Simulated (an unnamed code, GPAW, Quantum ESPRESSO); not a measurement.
# The valence band of W2C as photoemission sees it, part 8 of 8

Aim: the valence spectrum of W2C from He I to hard X-rays, and which orbitals make each feature.

unnamed code, Quantum ESPRESSO 7.5 and GPAW 26.7.0; DFT, PBE, plane-wave PAW, default files, scalar-relativistic (the session's first sound run).

So far. Step 5 (The same cell in Quantum ESPRESSO): The run ends at a pressure of -4.41 GPa, with forces up to 0.010 eV/Å. Step 8 (Quantum ESPRESSO: bands): Of the bands kept, 3 cross the Fermi level on this path.

### Step 11. GPAW with atomic orbitals

This step: DFT, PBE, PAW datasets of GPAW, numerical atomic orbitals (LCAO), scalar-relativistic (GPAW 26.7.0).

An atomic-orbital basis pays off in large cells; this run shows what it costs in accuracy.

run.py reads:

```python
import json
import numpy as np
from ase import Atoms
from ase.parallel import paropen
from gpaw import GPAW, PW, FermiDirac, Mixer, MixerDif, setup_paths

atoms = Atoms(['W', 'W', 'C'],
              cell=[[3.070046, 0.0, 0.0], [-1.535023, 2.658738, 0.0], [0.0, 0.0, 4.678428]],
              scaled_positions=[[0.666667, 0.333333, 0.253669], [0.333333, 0.666667, 0.746331], [0.0, 0.0, 0.0]],
              pbc=(True, True, True))
params = dict(mode='lcao',
              xc='PBE',
              kpts={'size': (12, 12, 8), 'gamma': True},
              occupations=FermiDirac(0.05),
              nbands=-10,
              maxiter=200,
              txt='gs.txt',
              basis='dzp',
              h=0.2)
atoms.calc = calc = GPAW(**params)
atoms.get_potential_energy()
ef = calc.get_fermi_level()
nk, ns = len(calc.get_ibz_k_points()), calc.get_number_of_spins()
out = dict(free=atoms.get_potential_energy(force_consistent=True), ef=ef, nel=calc.get_number_of_electrons(), cell=atoms.cell[:], frac=atoms.get_scaled_positions(wrap=False),
           eig=[[calc.get_eigenvalues(k, s) for k in range(nk)] for s in range(ns)], forces=atoms.get_forces(apply_constraint=False))
dense = calc.fixed_density(kpts={'size': (18, 18, 12), 'gamma': True}, txt='dos.txt')
out['eig_dense'] = [[dense.get_eigenvalues(k, s) for k in range(len(dense.get_ibz_k_points()))] for s in range(ns)]
dos = dense.dos(shift_fermi_level=False)
e = ef + np.arange(-30, 12, 0.05)
out['e'], out['dos'] = e - ef, dos.raw_dos(e, width=0.1)
kpts = [[0.0, 0.0, 0.0], [0.05, 0.0, 0.0], [0.1, 0.0, 0.0], [0.15, 0.0, 0.0], ..., [0.333333, 0.333333, 0.0]]  # list cut here
bands = calc.fixed_density(kpts=kpts, symmetry='off', txt='bands.txt')
out['band_e'] = [[bands.get_eigenvalues(k, s) for k in range(len(kpts))] for s in range(ns)]
with paropen('out.json', 'w') as f:
    json.dump(out, f, default=lambda a: a.tolist())
```

Started as:

```console
OMP_NUM_THREADS=1 mpirun -n 2 gpaw python run.py > run.log
```

Numbers of over 12 decimals in the logs are rounded to 6 here.

Log:

```text
__  _  _
 | _ |_)|_||  |
 |__||  | ||/\| - 26.7.0

units:  Angstrom and eV
cores:  2
OpenMP: True

Versions:

Paths:

Git-hashes:

OMP_NUM_THREADS: 1

Environment variables:
  GPAW_CPUPY:          False
  GPAW_DEBUG:          False
  GPAW_MPI_BACKEND:    cgpaw
  GPAW_MPI_OPTIONS:    None
  GPAW_NO_C_EXTENSION: False
  GPAW_NO_GPU_MPI:     False
  GPAW_TRACE:          False
  GPAW_USE_GPUS:       False

Input parameters:
  mode=LCAO(),
  basis={'default': 'dzp'},
  h=0.2,
  kpts=MonkhorstPack(size=(12, 12, 8), gamma=True),
  maxiter=200,
  nbands=-10,
  occupations=Occupations(name='fermi-dirac', width=0.05, fixmagmom=False),
  xc=XC(name='PBE')

         W

            W

       C

Atoms  # Å, Bohr magnetons
|   | symbol |         x |        y |        z |    initial magnetic moments |
|---|--------|-----------|----------|----------|-----------------------------|
| 0 |      W |  1.535025 | 0.886245 | 1.186772 | ( 0.0000,  0.0000,  0.0000) |
| 1 |      W | -0.000002 | 1.772493 | 3.491656 | ( 0.0000,  0.0000,  0.0000) |
| 2 |      C |  0.000000 | 0.000000 | 0.000000 | ( 0.0000,  0.0000,  0.0000) |

Unit cell  # Å
| periodic |         x |        y |        z |  lengths |     angles |
|----------|-----------|----------|----------|----------|------------|
|      yes |  3.070046 | 0.000000 | 0.000000 | 3.070046 |  90.000000 |
|      yes | -1.535023 | 2.658738 | 0.000000 | 3.070046 |  90.000000 |
|      yes |  0.000000 | 0.000000 | 4.678428 | 4.678428 | 119.999998 |

Number of symmetries: 2
Symmetry operations  # r_c * U_cc + t_c -> r_c
|   | kind |            matrix            |
|---|------|------------------------------|
| 0 |  E   |  1, 0, 0,  0, 1, 0,  0, 0, 1 |
| 1 |  i   | -1, 0, 0,  0,-1, 0,  0, 0,-1 |

BZ-sampling:
  Number of BZ points: 1152
  Number of IBZ points: 580

  Monkhorst-Pack size: [12, 12, 8]
  Monkhorst-Pack shift: [0.041667, 0.041667, 0.0625]

K-points  # in reciprocal-cell coordinates
|     |                                coordinates |     weight |
|-----|--------------------------------------------|------------|
|   0 | ( -0.00000000,  -0.00000000,   0.00000000) | 0.00086806 |
|   1 | ( -0.00000000,  -0.00000000,   0.12500000) | 0.00173611 |
|   2 | ( -0.00000000,  -0.00000000,   0.25000000) | 0.00173611 |
[...]
| ... |                                            |            |
[...]
basis functions: 71
Spin-components: 1 (collinear spins)
Bands:           26
Projectors:      17
Spin-degeneracy: 2
Datatype:        <class 'complex'>

  Storage: CPU
  Wave functions: 17_130_880 bytes (8_565_440 per core)

Parallelization:
  kpt:    2
  domain: 1
  band:   1

Density:
  Valence electrons: 32.0
  Components: 1
  Grid points: [12 12 24]
  Charge: 0.0  # |e|

Potential:
  Grid points: [12 12 24]

species:
  W:
    name:    Tungsten
    Z:       74.0
    valence: 14
    core:    60
    charge:  0.0  # [|e|]
[...]
|   5p |  6.000 |     -43.233 |    1.355 |
    |   6p |  0.000 |      -1.367 |    1.355 |
    |   5d |  4.000 |      -4.494 |    1.228 |
    |    d |        |      22.717 |    1.228 |

    LCAO basis set for W:
      Name: dzp
      File: W.dzp.basis.gz
      Number of radial functions: 11
      Number of spherical harmonics: 29
        l=0, rc=3.3438 Bohr: 5s-sz confined orbital
        l=0, rc=8.9844 Bohr: 6s-sz confined orbital
        l=1, rc=4.0156 Bohr: 5p-sz confined orbital
        l=1, rc=12.9219 Bohr: 6p-sz confined orbital
        l=2, rc=7.1562 Bohr: 5d-sz confined orbital
        l=0, rc=2.1562 Bohr: 5s-dz split-valence wave
        l=0, rc=5.3906 Bohr: 6s-dz split-valence wave
        l=1, rc=2.5625 Bohr: 5p-dz split-valence wave
        l=1, rc=7.9844 Bohr: 6p-dz split-valence wave
        l=2, rc=4.1719 Bohr: 5d-dz split-valence wave
        l=1, rc=8.9844 Bohr: p-type Gaussian polarization
      Number of RI-basis functions 0

  C:
    name:    Carbon
    Z:       6.0
    valence: 4
    core:    2
    charge:  0.0  # [|e|]
    file:    C.PBE.gz
    compensation charges:
      type: gauss
      rc: 0.20  # [Å]
      lmax: 2
    cutoffs:
      filter: 1.14  # [Å]
      core: 1.14  # [Å]
    projectors
    | kind |    occ | energy [eV] | rcut [Å] |
    |------|--------|-------------|----------|
    |   2s |  2.000 |     -13.751 |    0.635 |
    |   2p |  2.000 |      -5.284 |    0.635 |
    |    s |        |      13.461 |    0.635 |
    |    p |        |      21.927 |    0.635 |
    |    d |        |       0.000 |    0.635 |

    LCAO basis set for C:
      Name: dzp
      File: C.dzp.basis.gz
      Number of radial functions: 5
      Number of spherical harmonics: 13
        l=0, rc=5.5469 Bohr: 2s-sz confined orbital
        l=1, rc=6.6719 Bohr: 2p-sz confined orbital
        l=0, rc=3.0312 Bohr: 2s-dz split-valence wave
        l=1, rc=3.7500 Bohr: 2p-dz split-valence wave
        l=2, rc=6.6719 Bohr: d-type Gaussian polarization
      Number of RI-basis functions 0

Reference energy: -878570.971426  # eV

eigensolver:
  <gpaw.new.lcao.eigensolver.LCAOEigensolver object at 0x4be941a0ffe0>
density mixing:
  MSR1-Mixer
  Pratt-step length: 0.05
  Maximum mixing coefficient: 0.75
  Old densities: 10
  SVD Regularization: 0.005
  Good broyden scale: 1.0
  Trust region scale: 1.0
  Backstep threshold: 4.0
  History deletion threshold: 6.0
  Fourier metric: weight=20.0, sigma=0.015

occupation numbers:
  Fermi-Dirac:
    width: 0.0500  # eV

FastPoissonSolver using
    Stencil: 8*3+1=25 point O(h^6) finite-difference Laplacian
    FFT axes: [np.int64(0), np.int64(1), np.int64(2)]
    FST axes: []

xc functional:
  name: PBE with 2 nearest neighbor stencil
interpolation: tri-quintic # 5. degree polynomial

convergence criteria:
- Maximum [total energy] change in last 3 cyles: 0.0005 eV / valence electron
- Maximum integral of absolute [dens]ity change: 0.0001 electrons / valence electron
- Maximum integral of absolute [eigenst]ate change: 4e-08 eV^2 / valence electron
maximum number of iterations: 200

SCF iterations
|iter     |      energy | eigst |  dens |
|---------|-------------|-------|-------|
|iter:   1|  -32.549011 |      c|       |
|iter:   2|  -32.196511 |      c| -1.08 |
|iter:   3|  -31.275698 |      c| -1.13 |
|iter:   4|  -31.277919 |      c| -1.76 |
|iter:   5|  -31.282524c|      c| -2.11 |
|iter:   6|  -31.282158c|      c| -2.62 |
```

The run was cut off at its time limit.

### Step 12. Another try

In this try the input is made faulty on purpose, to show what that does.

This step: DFT, PBE, plane-wave PAW, default files, scalar-relativistic; changed: crystal.atoms[1].position = [0.0, 0.0, 0.0], scf.max_iter = 50 (unnamed code).

input.yaml reads:

```yaml
crystal:
  lattice:
    - [3.070045642, 0.0, 0.0]
    - [-1.535022821, 2.6587375167, 0.0]
    - [0.0, 0.0, 4.678428]
  atoms:
    - { symbol: W, position: [0.6666666667, 0.3333333333, 0.253669] }
    - { symbol: W, position: [0.0, 0.0, 0.0] }
    - { symbol: C, position: [0.0, 0.0, 0.0] }
kpoints:
  mp_grid: { grid: [12, 12, 8] }
scf:
  occupations: { method: fermi_dirac, width: 0.05 }
  n_extra_bands: 10
  max_iter: 50
hamiltonian:
  xc: pbe
  pseudopotentials: { kind: paw }
output:
  forces: true
  stress: true
  dos:
    projected: true
    de: 0.05
    e_range: [-30, 12]
    nscf_kmesh: { grid: [24, 24, 14] }
```

Started as:

```console
dft run input.yaml --threads 2 --pin off --max-ram 6144MiB --backend cpu --events-out ev --progress --plain --runs-dir out
```

Log:

```text
Error: atoms 1 (W) and 2 (C) coincide: fractional positions [0.0, 0.0, 0.0] and [0.0, 0.0, 0.0] are 0.00e0 Å apart, within the symmetry tolerance 1e-5 (fractional) on every axis — remove the duplicate or separate the sites (indices count the expanded atom list at the failing check: the typed cell's during the `space_group:` round-trip, otherwise the final one with `supercell:` and `defects:` applied)
```

Wall time 0.03 s (2 threads); peak memory 0.033 GiB.

The input was rejected at the start.

The program's message: “Error: atoms 1 (W) and 2 (C) coincide: fractional positions [0.0, 0.0, 0.0] and [0.0, 0.0, 0.0] are 0.00e0 Å apart, within the symmetry tolerance 1e-5 (fractional) on every axis — remove the duplicate …”

The change that led to it: crystal.atoms[1].position = [0.0, 0.0, 0.0].

### Step 13. Results

```json
{
  "least gap on the mesh and the path": "under 0.05 eV or none",
  "strongest listed peak within 13 eV of the zero, at 1486.7 eV": "3.5 eV binding, mostly W 5d",
  "strongest listed peak within 13 eV of the zero, at 21.2 eV": "5.8 eV binding, mostly W 5d",
  "W 5d centre of the filled part": "-4.19 eV (4.9 states an atom)",
  "PBE (17 s on 2 threads)": "no clear gap, highest Al Kα peak within 13 eV at 3.5 eV (W 5d)",
  "spin–orbit (3.7 min on 2 threads)": "no clear gap, highest Al Kα peak within 13 eV at 3.7 eV (W 5d)",
  "PBEsol (18 s on 2 threads)": "no clear gap, highest Al Kα peak within 13 eV at 3.5 eV (W 5d)",
  "qe": "no clear gap, highest Al Kα peak within 13 eV at 3.7 eV (W 5d)"
}
```

In words: W2C is without a gap at the base level, and its valence spectrum changes with photon energy as the shells' cross sections do. At 21.2 eV the valence spectrum has its highest listed peaks within 10.8 eV at 0.6 eV (W 5d), 3.5 eV (W 5d), 5.8 eV (W 5d) and 7.8 eV (W 5d). At 1486.7 eV the valence spectrum has its highest listed peaks within 13 eV at 0.6 eV (W 5d), 3.5 eV (W 5d), 5.8 eV (W 5d), 7.8 eV (W 5d) and 12.9 eV (W 5d). The shell named is the one with most of the intensity, cross sections included, not always the one with most states there. At 21.2 eV the area is led by W 5d (76 %), at 8047.8 eV by W 5d (87 %). These are Kohn–Sham levels; self-energy shifts and satellites are missing. Each run has its own recipe for the spectra (widths, photon energies, in some runs the light), so peak heights and places can differ between runs for that reason too. The structure comes from a computed Materials Project entry, not from a measurement.

[Logs are printed without paths, hosts, clocks, repeated set-up lines and the standing remarks that a program may print on its own settings, such as how far it seeks lower states.]

[Hosts, paths, dates, database ids (printed as entryN), source tags and the programs' standing remarks are cut or masked in the printed files.]

[Maps of the electrostatic potential energy from the unnamed code leave out the sawtooth potential of an applied field or a dipole correction, so their vacuum need not be flat; work functions include it.]

[Peak lists hold at most the 14 tallest peaks of each spectrum; further lines can be left out.]
